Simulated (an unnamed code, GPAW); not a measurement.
## Accuracy in the optics of LiTaO2 (model structure)

Aim: to see which settings the spectrum of LiTaO2 (model structure) depends on. The structure is a model built here, which may or may not match a known phase. It was built so: All S replaced by O and V replaced by Ta in the P-3m1 structure of LiVS2. The cell is first relaxed with the unnamed code.

Method: DFT, revPBE, plane-wave PAW (GPAW data sets), scalar-relativistic, RPA, optical limit, in GPAW 26.7.0.

## 1. The structure

It takes space group P-3m1 (No. 164, trigonal). Conventional cell: a = 3.002 Å, b = 3.002 Å, c = 5.452 Å, α = 90.00°, β = 90.00°, γ = 120.00°. Nearest to Ta lie 6 O at 2.16 Å. Nearest to O lie 3 Ta at 2.16 Å and 3 Li at 2.26 Å. Li has 6 O at 2.26 Å nearest. All S replaced by O and V replaced by Ta in the P-3m1 structure of LiVS2. Farther neighbours and most contacts between anions are not listed.

As a file:

```cif
data_structure
_symmetry_space_group_name_H-M 'P-3m1'
_symmetry_Int_Tables_number 164
_cell_length_a 3.0023
_cell_length_b 3.0023
_cell_length_c 5.4518
_cell_angle_alpha 90.000
_cell_angle_beta 90.000
_cell_angle_gamma 120.000
_cell_volume 42.56
loop_
_atom_site_label
_atom_site_type_symbol
_atom_site_symmetry_multiplicity
_atom_site_Wyckoff_symbol
_atom_site_fract_x
_atom_site_fract_y
_atom_site_fract_z
_atom_site_occupancy
Ta1 Ta 1 a 0.00000 0.00000 0.00000 1
O1 O 2 d 0.66667 0.33333 0.76500 1
Li1 Li 1 b 0.00000 0.00000 0.50000 1
```

## 2. Relaxation

The structure was built or cut out here, so it is relaxed before any spectrum is computed.

This step: DFT, revPBE, plane-wave PAW, default files, scalar-relativistic, relaxation (unnamed code).

input.yaml reads:

```yaml
crystal:
  lattice:
    - [3.00233978, 0.0, 0.0]
    - [-1.50116989, 2.60010252, 0.0]
    - [0.0, 0.0, 5.45178291]
  atoms:
    - { symbol: Ta, position: [0.0, 0.0, 0.0] }
    - { symbol: O, position: [0.66666667, 0.33333333, 0.765] }
    - { symbol: O, position: [0.33333333, 0.66666667, 0.235] }
    - { symbol: Li, position: [0.0, 0.0, 0.5] }
kpoints:
  mp_grid: { grid: [9, 9, 4] }
scf:
  occupations: { method: fermi_dirac, width: 0.05 }
hamiltonian:
  xc: revpbe
output:
  forces: true
  stress: true
relax:
  f_tol: 0.02
  max_steps: 50
  cell: {}
```

The run is started by

```sh
$ dft run input.yaml --threads 1 --pin off --max-ram 4096MiB --backend cpu --events-out ev --progress --plain --runs-dir out
```

Numbers of over 12 decimals in the logs are rounded to 6 here.

What it wrote:

```text
Engine: dft, aarch64-unknown-linux-gnu
Pseudopotentials: kind: paw
Pseudopotential: Ta, paw, valence charge 13, recommended cutoff 420 eV (normal), Ta.paw
Pseudopotential: O, paw, valence charge 6, recommended cutoff 420 eV (normal), O.paw
Pseudopotential: Li, paw, valence charge 3, recommended cutoff 420 eV (normal), Li.paw
Functional definition: revPBE
  parameter kappa = 1.245
[...]
cell:  # Å, volume = 40.1481 Å³
    - [2.869090, 0, -4.374126885224932e-18]
    - [-1.434545, 2.484704, 2.187063442612466e-18]
    - [-7.942735315684618e-18, 0, 5.631788]
  atoms:
    - { symbol: Ta, position: [0, 0, 0] }
    - { symbol: O, position: [0.666667, 0.333333, 0.746242] }
    - { symbol: O, position: [0.333333, 0.666667, 0.253758] }
    - { symbol: Li, position: [0, 0, 0.5] }
[key lines of the parts left out:]
SCF converged after 7 iterations
Free energy (F): -11287.209018 eV
Fermi energy:    13.206800 eV
P = ⅓ Tr σ = 0.0179 GPa (0.179 kbar)
```

Run time: 11 s. Hardware: 1 thread of Arm Neoverse V2, shared host; peak memory 0.34 GiB.

Step by step:

```
step  energy less that of the first step (eV)  largest force component (eV/Å)  pressure (GPa)  volume (Å³)
   1                                   0.0000                          1.5647           -0.70        42.56
   2                                  -0.3833                          0.0287           -1.43        40.72
   3                                  -0.3934                          0.0244           -0.29        40.27
   4                                  -0.3941                          0.0107            0.12        40.15
   5                                  -0.3940                          0.0023            0.02        40.19
  6*                                  -0.3910                          0.0027           -0.18        40.19
   7                                  -0.3912                          0.0021            0.02        40.15
  8*                                  -0.3910                          0.0022            0.02        40.15
```

Relaxation steps marked * repeat the geometry before them on a plane-wave basis chosen anew for their cell, so energy and pressure can jump there.

Forces are held to the 12 operations that the run works with; a distortion that breaks them can't arise in this run.

```
conventional cell, symmetrised  before  after  change
                         a (Å)   3.002  2.869  -4.4 %
                         b (Å)   3.002  2.869  -4.4 %
                         c (Å)   5.452  5.632  +3.3 %
              volume (Å³/atom)   10.64  10.04  -5.7 %
```

The atoms that moved most (Å, as changes of fractional coordinates times the final cell):

```csv
atom,dx,dy,dz,length
O3,0.000,0.000,0.106,0.106
O2,0.000,0.000,-0.106,0.106
```

Final coordinates:

```
Ta O Li
1.0
     2.86909    0.00000    0.00000
    -1.43454    2.48470    0.00000
     0.00000    0.00000    5.63179
Ta O Li
1 2 1
Direct
  0.00000 0.00000 0.00000
  0.66667 0.33333 0.74624
  0.33333 0.66667 0.25376
  0.00000 0.00000 0.50000
```

The relaxation ends with a largest force component of 0.0022 eV/Å and a pressure of 0.02 GPa.

## 3. Ground state

The self-consistent density comes first; it also tells whether there is a gap, which decides the occupations and the need for a Drude term.

This step: DFT, revPBE, plane-wave PAW (GPAW data sets), scalar-relativistic, ground state (GPAW 26.7.0).

gs.py reads:

```python
from ase import Atoms
from ase.dft.bandgap import bandgap
from gpaw import GPAW, PW, FermiDirac

atoms = Atoms(['Ta', 'O', 'O', 'Li'],
              cell=[[2.86908956, 0.00000000, 0.00000000],
                    [-1.43454478, 2.48470444, 0.00000000],
                    [0.00000000, 0.00000000, 5.63178761]],
              scaled_positions=[[1.00000000, 0.00000000, 0.00000000],
                                [0.66666667, 0.33333333, 0.74624229],
                                [0.33333333, 0.66666667, 0.25375771],
                                [1.00000000, 0.00000000, 0.50000000]],
              pbc=[True, True, True])
atoms.calc = GPAW(mode=PW(500), xc='revPBE', kpts={'size': (9, 9, 4), 'gamma': True},
                  occupations=FermiDirac(0.05), maxiter=150, txt='gs.txt')
print('energy (eV)', atoms.get_potential_energy())
print('Fermi level (eV)', atoms.calc.get_fermi_level())
print('valence electrons', atoms.calc.get_number_of_electrons())
print('gap (eV)', bandgap(atoms.calc, output=None)[0])
print('direct gap (eV)', bandgap(atoms.calc, direct=True, output=None)[0])
atoms.calc.write('gs.gpw')
```

The run is started by

```sh
$ OMP_NUM_THREADS=1 python gs.py
```

What it wrote:

```text
__  _  _
 | _ |_)|_||  |
 |__||  | ||/\| - 26.7.0

Versions:
  Python: 3.12.14
  ASE:    3.29.0
  Numpy:  2.5.5
  Scipy:  1.18.1
  Libxc:  7.0.0

Input parameters:
  mode=PW(ecut=500.0),
  kpts=MonkhorstPack(size=(9, 9, 4), gamma=True),
  maxiter=150,
  occupations=Occupations(name='fermi-dirac', width=0.05, fixmagmom=False),
  xc=XC(name='revPBE')

Diagonalizing LCAO Hamiltonian
Converting LCAO to pw mode

[...]
| band index |      eig [eV] | occ [0-2] |
|          0 |       -59.517 |     2.000 |
|        ... |               |           |
|          5 |       -10.122 |     2.000 |
|          6 |         0.894 |     2.000 |
[...]
|         18 |        15.469 |     0.000 |
|         19 |        18.522 |     0.000 |

No gap
No difference between direct/indirect transitions

--- standard output ---
energy (eV) -28.455561
Fermi level (eV) 9.182554
valence electrons 26.0
gap (eV) 0.0
direct gap (eV) 0.0
[key lines of the parts left out:]
Converged in 10 steps
Free energy:     -28.458535
dipole moment: (-5.954748, -10.313926, -20.155149)  # |e|*Ang
```

This step gave:

* energy: -28.46 eV
* Fermi energy: 9.183 eV
* electrons: 26

There are states at the Fermi level within the smearing, so the occupations stay smeared and the carriers get a Drude term.

## 4. Bands for the response

The response needs many more empty bands than the density does.

This step: DFT, revPBE, plane-wave PAW (GPAW data sets), scalar-relativistic, bands at fixed density (GPAW 26.7.0).

nscf.py reads:

```python
from ase.dft.bandgap import bandgap
from gpaw import GPAW, FermiDirac

calc = GPAW('gs.gpw').fixed_density(kpts={'size': (18, 18, 6), 'gamma': True}, nbands=41, convergence={'bands': 35},
                                    occupations=FermiDirac(0.05), txt='nscf.txt')
print('gap (eV)', bandgap(calc, output=None)[0])
print('direct gap (eV)', bandgap(calc, direct=True, output=None)[0])
print('top band over the Fermi level (eV)', min(calc.get_eigenvalues(kpt=k)[34] for k in range(len(calc.get_ibz_k_points()))) - calc.get_fermi_level())
calc.write('full.gpw', mode='all')
```

The run is started by

```sh
$ OMP_NUM_THREADS=1 python nscf.py
```

What it wrote:

```text
Diagonalizing LCAO Hamiltonian
Converting LCAO to pw mode
convergence criteria:
- Maximum integral of absolute [eigenst]ate change: 4e-08 eV^2 / valence electron
maximum number of iterations: 150

SCF iterations
|iter     |      energy | eigst |  dens |
|iter:   1||             | +3.08 |       |
|iter:   2||             | +1.60 |       |
|iter:   3||             | +0.68 |       |
[...]
|iter:  11||             | -6.38 |       |
|iter:  12||             | -7.22 |       |
|iter:  13||             | -7.73c|       |
SCF steps: 13
  __  _  _
 | _ |_)|_||  |
 |__||  | ||/\| - 26.7.0

Versions:
  Python: 3.12.14
  ASE:    3.29.0
  Numpy:  2.5.5
  Scipy:  1.18.1
  Libxc:  7.0.0

Input parameters:
  mode=PW(ecut=500.0),
  convergence={'bands': 35},
  gpts=array([15, 15, 30]),
  kpts=MonkhorstPack(size=(18, 18, 6), gamma=True),
  maxiter=150,
  nbands=41,
  occupations=Occupations(name='fermi-dirac', width=0.05, fixmagmom=False),
  parallel={},
  xc=XC(name='revPBE')

--- standard output ---
gap (eV) 0.0
direct gap (eV) 0.0
top band over the Fermi level (eV) 27.001449
```

## 5. Dielectric function, RPA

Local fields let the induced charge screen the field inside the cell, which as a rule lowers ε, most along directions where the density is uneven.

This step: DFT, revPBE, plane-wave PAW (GPAW data sets), scalar-relativistic, RPA, optical limit (GPAW 26.7.0).

df.py reads:

```python
from gpaw.response.df import DielectricFunction

df = DielectricFunction('full.gpw', frequencies={'type': 'nonlinear', 'domega0': 0.03, 'omega2': 8},
                        ecut=80,
                        eta=0.1,
                        nbands=35,
                        rate=0.1,
                        txt='df.txt')
for direction in ['x', 'z']:
    df.get_dielectric_function(xc='RPA', direction=direction, filename=f'df_{direction}.csv')
```

The run is started by

```sh
$ OMP_NUM_THREADS=1 python df.py
```

What it wrote:

```text
Using integrator: PointIntegrator
NonLinearFrequencyDescriptor(from 0.000 to 100.485 eV, 541 points)
Nonperiodic BCs:  [False False False]
Using integrator: PointIntegrator
NonLinearFrequencyDescriptor(from 0.000 to 100.485 eV, 541 points)
Nonperiodic BCs:  [False False False]
Using integrator: PointIntegrator

Calculating chi0 body with:
    Ground state adapter containing:
    Number of spins: 1
    Number of kpoints: 1944
    Number of irreducible kpoints: 524
    Number of completely occupied states: 12
    Number of partially occupied states: 14

[...]
Integral kind: spectral function wings

Calculating drude chi0 with:
    Number of frequency points:541
    Plasma frequency decay rate: 0.1 eV

    Ground state adapter containing:
    Number of spins: 1
    Number of kpoints: 1944
    Number of irreducible kpoints: 524
    Number of completely occupied states: 12
    Number of partially occupied states: 14

Symmetries of q_c:
    Direct symmetries (Uq -> q): 4
    Indirect symmetries (TUq -> q): 0
In total 4 allowed symmetries.

524 groups of equivalent kpoints. 73.045267% reduction.

Integral kind: intraband
Plasma frequency:
[[3.87+0.j 0.  +0.j 0.  +0.j]
 [0.  +0.j 3.87+0.j 0.01+0.j]
 [0.  +0.j 0.01+0.j 0.8 +0.j]]
```

The Im ε has structure finer than the step of the table below, so its rows give means over 1 eV, whole bins alone (the curve runs from 0.305 to 19.9 eV). Peaks (eV: height): E ∥ z 10.4: 4.58, 12.1: 6.28.

Sum at mesh points, not converged in k. The Im ε by photon energy; means over each step:

| photon energy (eV) | E ∥ x | E ∥ z |
| --- | --- | --- |
| 1 | 38.7 | 2.05 |
| 2 | 3.87 | 0.350 |
| 3 | 1.12 | 0.159 |
| 4 | 1.84 | 0.836 |
| 5 | 1.40 | 1.02 |
| 6 | 2.21 | 0.965 |
| 7 | 4.40 | 0.954 |
| 8 | 6.11 | 1.58 |
| 9 | 5.84 | 2.91 |
| 10 | 4.33 | 3.90 |
| 11 | 1.89 | 4.05 |
| 12 | 1.46 | 4.73 |
| 13 | 1.09 | 2.69 |
| 14 | 1.21 | 2.37 |
| 15 | 1.43 | 1.62 |
| 16 | 1.54 | 1.83 |
| 17 | 1.35 | 1.85 |
| 18 | 1.28 | 1.75 |
| 19 | 1.35 | 1.60 |

## 6. Local-field cutoff, 20 eV

The size of the dielectric matrix is changed.

df.py reads:

```python
from gpaw.response.df import DielectricFunction

df = DielectricFunction('full.gpw', frequencies={'type': 'nonlinear', 'domega0': 0.03, 'omega2': 8},
                        ecut=20,
                        eta=0.1,
                        nbands=35,
                        rate=0.1,
                        txt='df.txt')
for direction in ['z']:
    df.get_dielectric_function(xc='RPA', direction=direction, filename=f'df_{direction}.csv')
```

The run is started by

```sh
$ OMP_NUM_THREADS=1 python df.py
```

What it wrote:

```text
Using integrator: PointIntegrator
NonLinearFrequencyDescriptor(from 0.000 to 100.485 eV, 541 points)
Nonperiodic BCs:  [False False False]
Using integrator: PointIntegrator
NonLinearFrequencyDescriptor(from 0.000 to 100.485 eV, 541 points)
Nonperiodic BCs:  [False False False]
Using integrator: PointIntegrator

Calculating chi0 body with:
    Ground state adapter containing:
    Number of spins: 1
    Number of kpoints: 1944
    Number of irreducible kpoints: 524
    Number of completely occupied states: 12
    Number of partially occupied states: 14

[...]
Integral kind: spectral function wings

Calculating drude chi0 with:
    Number of frequency points:541
    Plasma frequency decay rate: 0.1 eV

    Ground state adapter containing:
    Number of spins: 1
    Number of kpoints: 1944
    Number of irreducible kpoints: 524
    Number of completely occupied states: 12
    Number of partially occupied states: 14

Symmetries of q_c:
    Direct symmetries (Uq -> q): 4
    Indirect symmetries (TUq -> q): 0
In total 4 allowed symmetries.

524 groups of equivalent kpoints. 73.045267% reduction.

Integral kind: intraband
Plasma frequency:
[[3.87+0.j 0.  +0.j 0.  +0.j]
 [0.  +0.j 3.87+0.j 0.01+0.j]
 [0.  +0.j 0.01+0.j 0.8 +0.j]]
```

The local-field cutoff is low, so local fields may not be converged.

The Im ε has structure finer than the step of the table below, so its rows give means over 1 eV, whole bins alone (the curve runs from 0.305 to 19.9 eV). Peaks (eV: height): base run 10.4: 4.58, 12.1: 6.28; local-field cutoff, 20 eV 10.4: 4.86, 12.1: 5.31, 17.0: 2.23.

The runs together. The Im ε by photon energy; means over each step:

| photon energy (eV) | base run | local-field cutoff, 20 eV |
| --- | --- | --- |
| 1 | 2.05 | 2.05 |
| 2 | 0.350 | 0.351 |
| 3 | 0.159 | 0.162 |
| 4 | 0.836 | 0.857 |
| 5 | 1.02 | 1.05 |
| 6 | 0.965 | 1.01 |
| 7 | 0.954 | 1.04 |
| 8 | 1.58 | 1.70 |
| 9 | 2.91 | 3.05 |
| 10 | 3.90 | 4.08 |
| 11 | 4.05 | 4.31 |
| 12 | 4.73 | 4.29 |
| 13 | 2.69 | 2.46 |
| 14 | 2.37 | 2.29 |
| 15 | 1.62 | 1.75 |
| 16 | 1.83 | 1.93 |
| 17 | 1.85 | 2.03 |
| 18 | 1.75 | 1.91 |
| 19 | 1.60 | 1.72 |

## 7. Tetrahedron sum

Tetrahedron integration interpolates energies linearly between mesh points.

df.py reads:

```python
from gpaw.response.df import DielectricFunction

df = DielectricFunction('full.gpw', frequencies={'type': 'nonlinear', 'domega0': 0.03, 'omega2': 8},
                        ecut=80,
                        eta=0.1,
                        nbands=35,
                        integrationmode='tetrahedron integration',
                        rate=0.1,
                        txt='df.txt')
for direction in ['x']:
    df.get_dielectric_function(xc='RPA', direction=direction, filename=f'df_{direction}.csv')
```

The run is started by

```sh
$ OMP_NUM_THREADS=1 python df.py
```

What it wrote:

```text
Using integrator: TetrahedronIntegrator
NonLinearFrequencyDescriptor(from 0.000 to 100.485 eV, 541 points)
Nonperiodic BCs:  [False False False]
Using integrator: TetrahedronIntegrator
NonLinearFrequencyDescriptor(from 0.000 to 100.485 eV, 541 points)
Nonperiodic BCs:  [False False False]
Using integrator: TetrahedronIntegrator

Calculating chi0 body with:
    Ground state adapter containing:
    Number of spins: 1
    Number of kpoints: 1944
    Number of irreducible kpoints: 524
    Number of completely occupied states: 12
    Number of partially occupied states: 14

[...]
In total 4 allowed symmetries.

524 groups of equivalent kpoints. 73.045267% reduction.

Calculating drude chi0 with:
    Number of frequency points:541
    Plasma frequency decay rate: 0.1 eV

    Ground state adapter containing:
    Number of spins: 1
    Number of kpoints: 1944
    Number of irreducible kpoints: 524
    Number of completely occupied states: 12
    Number of partially occupied states: 14

Symmetries of q_c:
    Direct symmetries (Uq -> q): 4
    Indirect symmetries (TUq -> q): 0
In total 4 allowed symmetries.

524 groups of equivalent kpoints. 73.045267% reduction.

Plasma frequency:
[[4.75+0.j 0.  +0.j 0.  +0.j]
 [0.  +0.j 4.17+0.j 0.64-0.j]
 [0.  +0.j 0.64+0.j 0.93+0.j]]
```

The tetrahedron sum gives smoother curves; where it departs from the point sum, at least one of the two isn't converged on this mesh.

The Im ε has structure finer than the step of the table below, so its rows give means over 1 eV, whole bins alone (the curve runs from 0.305 to 19.9 eV). Peaks (eV: height): tetrahedron sum 3.8: 2.52, 8.6: 6.37.

The runs together. The Im ε by photon energy; means over each step:

```csv
photon energy (eV),base run,tetrahedron sum
1,38.7,56.2
2,3.87,7.55
3,1.12,1.53
4,1.84,1.80
5,1.40,1.55
6,2.21,1.88
7,4.40,4.26
8,6.11,6.00
9,5.84,6.03
10,4.33,4.30
11,1.89,1.73
12,1.46,1.41
13,1.09,1.15
14,1.21,1.19
15,1.43,1.45
16,1.54,1.50
17,1.35,1.36
18,1.28,1.27
19,1.35,1.38
```

(Continued in part 2 of 2.)

[Machine, clock and banner lines and Python warnings are left out of the logs.]

[Logs are printed without paths, hosts, clocks, repeated set-up lines and the standing remarks that a program may print on its own settings, such as how far it seeks lower states.]

[Hosts, paths, dates, database ids (printed as entryN), source tags and the programs' standing remarks are cut or masked in the printed files.]
